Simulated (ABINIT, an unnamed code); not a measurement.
# Hf (Hafnium): heat capacity C_V against temperature, fitted and tested on a withheld row

System: Hf (Hafnium), 2 Hf in the cell, space group P6_3/mmc. Cell as run: a = 3.204, b = 3.204, c = 5.073 Å, angles 90.0, 90.0, 120.0°, 2 atoms.

Method: DFT PBE, scalar-relativistic, plane waves, PseudoDojo norm-conserving pseudopotentials (ABINIT 10.8.3). Settings shared by all rows: cutoff 25 Ha, 15×15×8 k-mesh, nonlocal form Legendre, Gaussian occupations, smearing width 0.01 Ha, 3×3×2 q-mesh, DOS mesh 16×16×9. The base run prints -0.57 GPa, mostly the error of a finite basis; the relaxation, with a smoothed and higher cutoff, had brought the cell to rest. These are harmonic frequencies at zero temperature: anharmonic shifts and linewidths and thermal expansion are left out. Spin-orbit coupling is left out, which can matter for the heavy elements here. Electron-phonon sums were run after this but are left out, since no second program bore their λ out within 30 %; a λ that a log prints is not taken as a result. The cutoff lies under the value recommended for these files.

Harmonic thermodynamic functions per atom, summed over the density of states scaled to three modes an atom; melting is ignored.

The table, with one value held back:

| temperature (K) | heat capacity C_V (J/mol-atom/K) |
| --- | --- |
| 0 | 0.00 |
| 50 | 13.21 |
| 100 | 20.86 |
| 200 | 23.82 |
| 300 | 24.43 |
| 400 | 24.65 |
| 500 | ? |
| 600 | 24.81 |
| 700 | 24.85 |
| 800 | 24.87 |
| 900 | 24.89 |
| 1000 | 24.90 |

Choose a law, fit it, and give the withheld heat capacity C_V (temperature = 500 K).

**Law.** At high temperature the harmonic heat capacity approaches 3R as C_V = 3R (1 − Θ²/20T² + b/T⁴), a parabola in 1/T², with Θ the second-moment Debye temperature. Only rows above 0.85 × 3R are used. In symbols, C_V = c0 + c1 w + c2 w², w = 10⁴/T², with heat capacity C_V in J/mol-atom/K.

**Fit.** Least squares on 8 rows gives c0 = 24.9462, c1 = -4.7909 and c2 = 1.1479.

| temperature (K) | w | computed | fit | computed − fit |
| --- | --- | --- | --- | --- |
| 200 | 0.25 | 23.82 | 23.820 | 0.000 |
| 300 | 0.11111 | 24.43 | 24.428 | 0.002 |
| 400 | 0.0625 | 24.65 | 24.651 | -0.001 |
| 600 | 0.027778 | 24.81 | 24.814 | -0.004 |
| 700 | 0.020408 | 24.85 | 24.849 | 0.001 |
| 800 | 0.015625 | 24.87 | 24.872 | -0.002 |
| 900 | 0.012346 | 24.89 | 24.887 | 0.003 |
| 1000 | 0.01 | 24.90 | 24.898 | 0.002 |

The intercept, 24.95, stands against 3R = 24.94 J/(mol K). From the linear term, Θ = √(−20 × 10⁴ c1 / c0) = 196 K.

**Prediction.** At temperature = 500 K, w = 0.04, so the law predicts 24.756 J/mol-atom/K. The computed value is 24.76 J/mol-atom/K, within one unit of its last digit of the prediction. The row lies between fitted rows, so this is an interpolation. The miss is of the size of the rounding of the printed values.

Measured cost of this study's runs, whether or not they are used above (ABINIT, PBE, Hf, 2 atoms, k-mesh 15×15×8, cutoff 25 Ha), on shared hosts:

| run | q-mesh | hardware | wall time |
| --- | --- | --- | --- |
| single point | – | 16 MPI ranks of Arm Neoverse V1 | 14 s |
| phonons by linear response | 3×3×2 | 16 MPI ranks of Arm Neoverse V1 | 28 min |
| phonon density of states | 3×3×2 | 1 thread of Arm Neoverse V1 | 0.57 s |

Each time is that of one step. Some steps read the files of earlier runs, which need not all be listed here.

[Hosts, paths, dates, database ids (printed as entryN), source tags and the programs' standing remarks are cut or masked in the printed files.]
